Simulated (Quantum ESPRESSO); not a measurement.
# ZnS (F-43m): functionals and potentials for phonons, part 2 of 4

How much do the vibrations of ZnS (F-43m) move from one level of theory to another?

Quantum ESPRESSO 7.5; DFT LDA, scalar-relativistic, plane waves, PseudoDojo norm-conserving pseudopotentials.

So far. Step 2 (A first look): A gap of 1.9 eV opens on this mesh, so the crystal is taken as an insulator; the start stands at -4.4 GPa. Step 4 (Ground state): The cell stands at 0.001 GPa, close enough for phonons.

The database entry behind the starting cell differs from later determinations by our own check (about 0.1 % short), so it need not match the best structure at ambient conditions.

## 5. Linear response at Γ

At q = 0 one unit cell holds all displacements; symmetry groups them into irreducible representations that are solved one by one. The response to a field gives ε∞ and the Born charges, which polar modes need.

ph.in reads:

```
phonons
&INPUTPH
  prefix = 'x'
  outdir = './tmp'
  fildyn = 'g.dyn'
  tr2_ph = 1.0d-18
  epsil  = .true.
/
0.000000000000 0.000000000000 0.000000000000
```

Launch:

```console
$ OMP_NUM_THREADS=1 mpirun -n 4 ph.x -nk 4 -in ph.in > ph.out
```

What it wrote:

```text
[banners, grids, parts of the stress and lines that vanish by symmetry left out]
[banner, memory and clock lines left out]
Program PHONON v.7.5

     ./tmp/x.save/

     IMPORTANT: XC functional enforced from input :
     Exchange-correlation= PW
                           (   1   4   0   0   0   0   0)
     Any further DFT definition will be discarded
     Please, verify this is what you really want

     G-vector sticks info

     Reading collected, re-writing distributed wavefunctions in ./tmp/

     Number and degeneracy of irreps per q-point
       N         xq(1)         xq(2)         xq(3)   N irreps
       1   0.000000000   0.000000000   0.000000000       2
        3   3

     Calculation of q =    0.0000000   0.0000000   0.0000000

     phonons

     bravais-lattice index     =            0
     lattice parameter (alat)  =       7.0788  a.u.
     unit-cell volume          =     250.8184 (a.u.)^3
     number of atoms/cell      =            2
     number of atomic types    =            2
     kinetic-energy cut-off    =      84.0000  Ry
     charge density cut-off    =     336.0000  Ry
     convergence threshold     =      1.0E-18
     beta                      =       0.7000
     number of iterations used =            4
     Exchange-correlation= PW
                           (   1   4   0   0   0   0   0)

     celldm(1)=    7.07877  celldm(2)=    0.00000  celldm(3)=    0.00000
     celldm(4)=    0.00000  celldm(5)=    0.00000  celldm(6)=    0.00000

     crystal axes: (cart. coord. in units of alat)
               a(1) = (  0.0000  0.7071  0.7071 )
               a(2) = (  0.7071  0.0000  0.7071 )
               a(3) = (  0.7071  0.7071  0.0000 )

     reciprocal axes: (cart. coord. in units 2 pi/alat)
               b(1) = ( -0.7071  0.7071  0.7071 )
               b(2) = (  0.7071 -0.7071  0.7071 )
               b(3) = (  0.7071  0.7071 -0.7071 )

     Atoms inside the unit cell:

     Cartesian axes

     site n.  atom      mass           positions (alat units)
        1  Zn     65.3800   tau(    1) = (    0.35355    0.35355    0.35355  )
        2  S      32.0600   tau(    2) = (    0.00000    0.00000    0.00000  )

     Computing dynamical matrix for
                    q = (   0.0000000   0.0000000   0.0000000 )

     25 Sym.Ops. (with q -> -q+G )

     G cutoff =  426.4771  (  26229 G-vectors)     FFT grid: ( 45, 45, 45)
     number of k points=    29
                       cart. coord. in units 2pi/alat
        k(    1) = (   0.0000000   0.0000000   0.0000000), wk =   0.0039062
        k(    2) = (   0.0883883   0.0883883  -0.0883883), wk =   0.0312500
        k(    3) = (   0.1767767   0.1767767  -0.1767767), wk =   0.0312500
        [... further k-points left out ...]

     PseudoPot. # 1 for Zn read from file:
     ./pseudo/Zn.upf
     Pseudo is Norm-conserving + core correction, Zval = 20.0
     Using radial grid of 1296 points,  6 beta functions with:
                l(1) =   0
                l(2) =   0
                l(3) =   1
                l(4) =   1
                l(5) =   2
                l(6) =   2

     PseudoPot. # 2 for S  read from file:
     ./pseudo/S.upf
     Pseudo is Norm-conserving + core correction, Zval =  6.0
     Using radial grid of 1132 points,  6 beta functions with:
                l(1) =   0
                l(2) =   0
                l(3) =   1
                l(4) =   1
                l(5) =   2
                l(6) =   2

     Mode symmetry, T_d (-43m)  point group:

     Electric field:
     Dielectric constant
     Born effective charges as d Force / d E

     Atomic displacements:
     There are    2 irreducible representations

     Representation     1      3 modes -  To be done

     Representation     2      3 modes -  To be done

     Alpha used in Ewald sum =   2.8000

     Electric Fields Calculation

      iter #   1   av.it.:   9.2
      thresh= 1.000E-02 alpha_mix =  0.700 |ddv_scf|^2 =  1.327E-07

      iter #   2   av.it.:  17.7
      thresh= 3.643E-05 alpha_mix =  0.700 |ddv_scf|^2 =  1.332E-08

      iter #   3   av.it.:  17.0
      thresh= 1.154E-05 alpha_mix =  0.700 |ddv_scf|^2 =  1.062E-10

      iter #   4   av.it.:  17.7
      thresh= 1.030E-06 alpha_mix =  0.700 |ddv_scf|^2 =  2.952E-12

      iter #   5   av.it.:  17.9
      thresh= 1.718E-07 alpha_mix =  0.700 |ddv_scf|^2 =  1.306E-13

      iter #   6   av.it.:  17.6
      thresh= 3.614E-08 alpha_mix =  0.700 |ddv_scf|^2 =  9.023E-16

      iter #   7   av.it.:  17.7
      thresh= 3.004E-09 alpha_mix =  0.700 |ddv_scf|^2 =  1.639E-17

      iter #   8   av.it.:  18.5
      thresh= 4.048E-10 alpha_mix =  0.700 |ddv_scf|^2 =  6.372E-20

     End of electric fields calculation

          Dielectric constant in cartesian axis

          (       6.348327776       0.000000000       0.000000000 )
          (       0.000000000       6.348327776       0.000000000 )
          (       0.000000000       0.000000000       6.348327776 )

          Effective charges (d Force / dE) in cartesian axis without acoustic sum rule applied (asr)

           atom    1  Zn    Mean Z*:        1.90978
      Ex  (        1.90978        0.00000       -0.00000 )
      Ey  (       -0.00000        1.90978       -0.00000 )
      Ez  (       -0.00000       -0.00000        1.90978 )
           atom    2  S     Mean Z*:       -1.92899
      Ex  (       -1.92899       -0.00000       -0.00000 )
      Ey  (        0.00000       -1.92899       -0.00000 )
      Ez  (       -0.00000        0.00000       -1.92899 )

          Effective charges Sum: Mean:       -0.01922
             -0.01922        0.00000       -0.00000
              0.00000       -0.01922       -0.00000
             -0.00000       -0.00000       -0.01922

          Effective charges (d Force / dE) in cartesian axis with asr applied:
           atom    1  Zn    Mean Z*:        1.91938
      E*x (        1.91938        0.00000       -0.00000 )
      E*y (       -0.00000        1.91938       -0.00000 )
      E*z (       -0.00000       -0.00000        1.91938 )
           atom    2  S     Mean Z*:       -1.91938
      E*x (       -1.91938       -0.00000        0.00000 )
      E*y (        0.00000       -1.91938        0.00000 )
      E*z (        0.00000        0.00000       -1.91938 )

     Representation #   1 modes #   1   2   3

     Self-consistent Calculation

      iter #   1   av.it.:   8.8
      thresh= 1.000E-02 alpha_mix =  0.700 |ddv_scf|^2 =  1.125E-07

      iter #   2   av.it.:  18.0
      thresh= 3.355E-05 alpha_mix =  0.700 |ddv_scf|^2 =  1.152E-08

      iter #   3   av.it.:  17.7
      thresh= 1.073E-05 alpha_mix =  0.700 |ddv_scf|^2 =  1.255E-10

      iter #   4   av.it.:  17.3
      thresh= 1.120E-06 alpha_mix =  0.700 |ddv_scf|^2 =  4.113E-13

      iter #   5   av.it.:  18.3
      thresh= 6.413E-08 alpha_mix =  0.700 |ddv_scf|^2 =  2.473E-15

      iter #   6   av.it.:  18.5
      thresh= 4.973E-09 alpha_mix =  0.700 |ddv_scf|^2 =  5.051E-17

[...]
End of self-consistent calculation

     Convergence has been achieved

     Representation #   2 modes #   4   5   6

     Self-consistent Calculation

[...]
iter #   3   av.it.:  18.2
      thresh= 8.695E-05 alpha_mix =  0.700 |ddv_scf|^2 =  2.725E-09

      iter #   4   av.it.:  18.3
      thresh= 5.220E-06 alpha_mix =  0.700 |ddv_scf|^2 =  2.193E-10

      iter #   5   av.it.:  18.4
      thresh= 1.481E-06 alpha_mix =  0.700 |ddv_scf|^2 =  1.200E-12

      iter #   6   av.it.:  19.0
      thresh= 1.096E-07 alpha_mix =  0.700 |ddv_scf|^2 =  3.791E-15

      iter #   7   av.it.:  18.5
      thresh= 6.157E-09 alpha_mix =  0.700 |ddv_scf|^2 =  1.839E-16

      iter #   8   av.it.:  18.7
      thresh= 1.356E-09 alpha_mix =  0.700 |ddv_scf|^2 =  1.854E-18

      iter #   9   av.it.:  18.4
      thresh= 1.361E-10 alpha_mix =  0.700 |ddv_scf|^2 =  1.264E-20

     End of self-consistent calculation

     Convergence has been achieved

     Number of q in the star =    1
     List of q in the star:
          1   0.000000000   0.000000000   0.000000000

          Dielectric constant in cartesian axis

          (       6.348327776       0.000000000       0.000000000 )
          (       0.000000000       6.348327776       0.000000000 )
          (       0.000000000       0.000000000       6.348327776 )

          Effective charges (d Force / dE) in cartesian axis without acoustic sum rule applied (asr)

           atom    1  Zn    Mean Z*:        1.90978
      Ex  (        1.90978        0.00000       -0.00000 )
      Ey  (       -0.00000        1.90978       -0.00000 )
      Ez  (       -0.00000       -0.00000        1.90978 )
           atom    2  S     Mean Z*:       -1.92899
      Ex  (       -1.92899       -0.00000       -0.00000 )
      Ey  (        0.00000       -1.92899       -0.00000 )
      Ez  (       -0.00000        0.00000       -1.92899 )

          Effective charges Sum: Mean:       -0.01922
             -0.01922        0.00000       -0.00000
              0.00000       -0.01922       -0.00000
             -0.00000       -0.00000       -0.01922

          Effective charges (d Force / dE) in cartesian axis with asr applied:
           atom    1  Zn    Mean Z*:        1.91938
      E*x (        1.91938        0.00000       -0.00000 )
      E*y (       -0.00000        1.91938       -0.00000 )
      E*z (       -0.00000       -0.00000        1.91938 )
           atom    2  S     Mean Z*:       -1.91938
      E*x (       -1.91938       -0.00000        0.00000 )
      E*y (        0.00000       -1.91938        0.00000 )
      E*z (        0.00000        0.00000       -1.91938 )

     Diagonalizing the dynamical matrix

     q = (    0.000000000   0.000000000   0.000000000 )

 **************************************************************************
     freq (    1) =       0.085870 [THz] =       2.864308 [cm-1]
     freq (    2) =       0.085870 [THz] =       2.864308 [cm-1]
     freq (    3) =       0.085870 [THz] =       2.864308 [cm-1]
     freq (    4) =       8.729478 [THz] =     291.184031 [cm-1]
     freq (    5) =       8.729478 [THz] =     291.184031 [cm-1]
     freq (    6) =       8.729478 [THz] =     291.184031 [cm-1]
 **************************************************************************

     Mode symmetry, T_d (-43m)  point group:

     freq (   1-   3) =          2.9  [cm-1]   --> T_2  G_15 P_4   I+R
     freq (   4-   6) =        291.2  [cm-1]   --> T_2  G_15 P_4   I+R
```

The job ended after 13 min (4 MPI ranks of Intel Xeon at 2.50GHz (Skylake/Cascade Lake), shared host; 46 min of CPU time).

Read from the output:

- miss of the charge sum rule: 0.01921 e
- largest acoustic frequency at the zone centre before the sum rule: 2.86 cm⁻¹
- highest optical zone-centre mode (no LO-TO term): 291.2 cm⁻¹
- lowest optical zone-centre mode: 291.2 cm⁻¹
- mean high-frequency dielectric constant: 6.348
- largest Born charge in size (third of the trace): 1.929 e

Born charge (rows field, columns displacement), before the sum rule (e), principal values of the symmetric part by kind of site:

```csv
atom,atoms with these values,low,middle,high,mean
Zn1,1,1.91,1.91,1.91,1.91
S2,1,-1.93,-1.93,-1.93,-1.93
```

In full for S2:

```
-1.93  0.00  0.00
 0.00 -1.93  0.00
 0.00  0.00 -1.93
```

High-frequency dielectric tensor:

```
6.35 0.00 0.00
0.00 6.35 0.00
0.00 0.00 6.35
```

The acoustic modes at Γ come out as far as 2.9 cm⁻¹ from zero, where they should vanish, a small numerical error; the Born charges miss their sum rule by 0.019 e, which is good.

## 6. Zone-centre analysis

A rigid shift of the crystal must cost nothing, but grids and finite bases break this; the acoustic sum rule is imposed before the matrix is diagonalised again. With Born charges the intensities follow, and the static dielectric tensor.

dynmat.in reads:

```
&INPUT
  fildyn = 'g.dyn'
  asr    = 'simple'
  fileig = 'dynmat.eig'
  lperm  = .true.
/
```

Launch:

```console
$ dynmat.x -in dynmat.in > dynmat.out
```

What it wrote:

```text
[banner, memory and clock lines left out]
Program DYNMAT v.7.5

     Reading Dynamical Matrix from file g.dyn
     ...Force constants read
     ...epsilon and Z* read
     A direction for q was not specified:TO-LO splitting will be absent

     Polarizability (A^3 units)
     multiply by 0.359353 for Clausius-Mossotti correction
        15.818703    0.000000    0.000000
         0.000000   15.818703    0.000000
         0.000000    0.000000   15.818703

     IR activities are in (D/A)^2/amu units

# mode   [cm-1]    [THz]      IR
    1      0.00    0.0000    0.0000
    2      0.00    0.0000    0.0000
    3      0.00    0.0000    0.0000
    4    291.18    8.7293    3.9511
    5    291.18    8.7293    3.9511
    6    291.18    8.7293    3.9511

Electronic dielectric permittivity tensor (relative, adimensional)
         6.348328    0.000000    0.000000
         0.000000    6.348328    0.000000
         0.000000    0.000000    6.348328

 ... with zone-center polar mode contributions
         9.022525    0.000000    0.000000
         0.000000    9.022525    0.000000
         0.000000    0.000000    9.022525
```

It took 0.95 s on 1 thread.

This step gave:

```
mean static dielectric constant : 9.023
```

Unit eigenvectors of the mass-weighted matrix after the sum rule; no LO-TO term. The modes at Γ (shares of kinetic energy by element, %):

```csv
mode,frequency (cm⁻¹),symmetry,Zn %,S %
1,0.0,acoustic,67,33
2,0.0,acoustic,67,33
3,0.0,acoustic,67,33
4,291.2,T2,33,67
5,291.2,T2,33,67
6,291.2,T2,33,67
```

Displacements in mode 4 (291.2 cm⁻¹), the largest set to 1:
```
Zn1  0.00 -0.49  0.00
S2   0.00  1.00  0.00
```

Degenerate modes summed, no LO-TO term. Lines of the infrared spectrum (strongest = 100):

```csv
position (cm⁻¹),lines merged,label,"IR intensity, relative"
291,3,T2,100
```

Static dielectric tensor (ions relaxed, fixed cell):

```
9.02 0.00 0.00
0.00 9.02 0.00
0.00 0.00 9.02
```

The rule moves no optical mode by more than 0.1 cm⁻¹.

## 7. Modes along a direction of q (1 0 0)

A longitudinal polar mode sets up a macroscopic field that stiffens it; the term hangs on the direction from which q goes to zero.

dynmat.in reads:

```
&INPUT
  fildyn = 'g.dyn'
  asr    = 'simple'
  fileig = 'dynmat.eig'
  q(1)   = 1.0
  q(2)   = 0.0
  q(3)   = 0.0
/
```

Launch:

```console
$ dynmat.x -in dynmat.in > dynmat.out
```

What it wrote:

```text
[banner, memory and clock lines left out]
Program DYNMAT v.7.5

     Reading Dynamical Matrix from file g.dyn
     ...Force constants read
     ...epsilon and Z* read

     Polarizability (A^3 units)
     multiply by 0.359353 for Clausius-Mossotti correction
        15.818703    0.000000    0.000000
         0.000000   15.818703    0.000000
         0.000000    0.000000   15.818703

     IR activities are in (D/A)^2/amu units

# mode   [cm-1]    [THz]      IR
    1      0.00    0.0000    0.0000
    2      0.00    0.0000    0.0000
    3      0.00    0.0000    0.0000
    4    291.18    8.7293    3.9511
    5    291.18    8.7293    3.9511
    6    347.13   10.4067    3.9511
```

The job ended after 0.93 s (1 thread).

Read from the output:

```
highest mode moved by the LO-TO term : 347.1 cm⁻¹
```

Zone-centre frequencies as printed; negative means imaginary. Modes:

```csv
mode,frequency (cm⁻¹)
1,0
2,0
3,0
4,291.2
5,291.2
6,347.1
```

The field moves one mode, from 291 to 347 cm⁻¹; the others stay.

## 8. Relaxation, PBE, PseudoDojo NC

Each level has its own equilibrium cell, and frequencies belong to that cell.

The potential files change with the level, under the same file names as before.

This step: DFT PBE, scalar-relativistic, plane waves, PseudoDojo norm-conserving pseudopotentials (Quantum ESPRESSO 7.5).

relax.in reads:

```
&CONTROL
  calculation   = 'vc-relax'
  prefix        = 'x'
  outdir        = './tmp'
  pseudo_dir    = './pseudo'
  tprnfor       = .true.
  tstress       = .true.
  forc_conv_thr = 2.0d-05
  etot_conv_thr = 1.0d-07
  nstep         = 40
/
&SYSTEM
  ibrav       = 0
  nat         = 2
  ntyp        = 2
  ecutwfc     = 101
  occupations = 'fixed'
  nbnd        = 15
/
&ELECTRONS
  conv_thr         = 1.0d-11
  mixing_beta      = 0.7
  electron_maxstep = 100
/
&IONS
/
&CELL
  press_conv_thr = 0.2
/
ATOMIC_SPECIES
 Zn     65.3800  Zn.upf
 S      32.0600  S.upf
CELL_PARAMETERS angstrom
     0.000000000    2.648769943    2.648769943
     2.648769943    0.000000000    2.648769943
     2.648769943    2.648769943    0.000000000
ATOMIC_POSITIONS crystal
 Zn     0.250000000   0.250000000   0.250000000
 S      0.000000000   0.000000000   0.000000000
K_POINTS automatic
 8 8 8 0 0 0
```

Launch:

```console
$ OMP_NUM_THREADS=1 mpirun -n 4 pw.x -nk 4 -in relax.in > relax.out
```

What it wrote:

```text
[banners, grids, parts of the stress and lines that vanish by symmetry left out]
[banner, memory and clock lines left out]
Program PWSCF v.7.5

[...]
kinetic-energy cutoff     =     101.0000  Ry
     charge density cutoff     =     404.0000  Ry
     scf convergence threshold =      1.0E-11
[...]
energy convergence thresh.=      1.0E-07
     force convergence thresh. =      2.0E-05
     press convergence thresh. =      2.0E-01
     Exchange-correlation= PBE
                           (   1   4   3   4   0   0   0)
[...]
24 Sym. Ops. (no inversion) found
[...]
number of k points=    29
[...]
End of self-consistent calculation
[...]
highest occupied, lowest unoccupied level (ev):     8.1997   10.5748
!    total energy              =    -440.20644275 Ry
[...]
convergence has been achieved in  10 iterations
[...]
kinetic-energy cutoff     =     101.0000  Ry
     charge density cutoff     =     404.0000  Ry
     scf convergence threshold =      1.0E-13
[...]
press convergence thresh. =      2.0E-01
     Exchange-correlation= PBE
                           (   1   4   3   4   0   0   0)
[...]
24 Sym. Ops. (no inversion) found
[...]
number of k points=    29
[...]
End of self-consistent calculation
[...]
highest occupied, lowest unoccupied level (ev):     6.9540    8.9619
!    total energy              =    -440.21124134 Ry
[...]
convergence has been achieved in  12 iterations
[...]
atom    1 type  1   force =     0.00000000   -0.00000000    0.00000000
     atom    2 type  2   force =    -0.00000000    0.00000000   -0.00000000
     Total force =     0.000000     Total SCF correction =     0.000000
[...]
total   stress  (Ry/bohr**3)                   (kbar)     P=        0.02
[...]
XML data file, charge density, pseudopotentials, collected wavefunctions
```

It took 3.9 min on 4 MPI ranks; 12 min of CPU time.

Relaxation path:

```csv
step,energy less that of the first step (eV),largest force (eV/Å),pressure (GPa),volume (Å³)
1,0.0000,0.0000,6.92,37.17
2,-0.0437,0.0000,3.74,38.49
3,-0.0642,0.0000,0.77,39.99
4,-0.0652,0.0000,0.06,40.39
5,-0.0653,0.0000,0.00,40.43
6,-0.0653,0.0000,0.00,40.43
7,-0.0653,0.0000,0.00,40.43
```

```csv
"conventional cell, symmetrised",before,after,change
a (Å),5.298,5.448,+2.8 %
b (Å),5.298,5.448,+2.8 %
c (Å),5.298,5.448,+2.8 %
volume (Å³/atom),18.58,20.21,+8.8 %
```

Final coordinates:

```xyz
2
Lattice="0.0000 2.7240 2.7240 2.7240 0.0000 2.7240 2.7240 2.7240 0.0000" Properties=species:S:1:pos:R:3 pbc="T T T"
Zn    1.3620    1.3620    1.3620
S     0.0000    0.0000    0.0000
```

This step gave:

```yaml
volume_per_atom: 20.21 Å³
pressure: 0.002 GPa
gap_on_the_k_mesh: 2.008 eV
```

The volume changes by +8.8 % from the cell with which this run began.

## 9. Self-consistent run for the response, PBE, PseudoDojo NC

scf.in reads:

```
&CONTROL
  calculation = 'scf'
  prefix      = 'x'
  outdir      = './tmp'
  pseudo_dir  = './pseudo'
  tprnfor     = .true.
  tstress     = .true.
/
&SYSTEM
  ibrav       = 0
  nat         = 2
  ntyp        = 2
  ecutwfc     = 84.0
  occupations = 'fixed'
  nbnd        = 15
/
&ELECTRONS
  conv_thr         = 1.0d-12
  mixing_beta      = 0.7
  electron_maxstep = 100
/
ATOMIC_SPECIES
 Zn     65.3800  Zn.upf
 S      32.0600  S.upf
CELL_PARAMETERS angstrom
     0.000000000    2.724032093    2.724032093
     2.724032093    0.000000000    2.724032093
     2.724032093    2.724032093    0.000000000
ATOMIC_POSITIONS crystal
 Zn     0.250000000   0.250000000   0.250000000
 S      0.000000000   0.000000000   0.000000000
K_POINTS automatic
 8 8 8 0 0 0
```

Launch:

```console
$ OMP_NUM_THREADS=1 mpirun -n 4 pw.x -nk 4 -in scf.in > scf.out
```

What it wrote:

```text
[banners, grids, parts of the stress and lines that vanish by symmetry left out]
[banner, memory and clock lines left out]
Program PWSCF v.7.5

[...]
kinetic-energy cutoff     =      84.0000  Ry
     charge density cutoff     =     336.0000  Ry
     scf convergence threshold =      1.0E-12
[...]
Exchange-correlation= PBE
                           (   1   4   3   4   0   0   0)
[...]
24 Sym. Ops. (no inversion) found
[...]
number of k points=    29
[...]
End of self-consistent calculation
[...]
highest occupied, lowest unoccupied level (ev):     6.9540    8.9620
!    total energy              =    -440.21122550 Ry
[...]
convergence has been achieved in  11 iterations
[...]
atom    1 type  1   force =     0.00000000    0.00000000   -0.00000000
     atom    2 type  2   force =    -0.00000000   -0.00000000    0.00000000
     Total force =     0.000000     Total SCF correction =     0.000000
[...]
total   stress  (Ry/bohr**3)                   (kbar)     P=        0.01
[...]
XML data file, charge density, pseudopotentials, collected wavefunctions
```

Elapsed: 45 s, on 4 MPI ranks; 2.2 min of CPU time.

Read from the output:

- pressure: 0.001 GPa

(Continued in part 3 of 4.)

[Host names and launcher messages were left out of these logs when they were recorded.]

[Logs are printed without paths, hosts, clocks, repeated set-up lines and the standing remarks that a program may print on its own settings, such as how far it seeks lower states.]

[Hosts, paths, dates, database ids (printed as entryN), source tags and the programs' standing remarks are cut or masked in the printed files.]
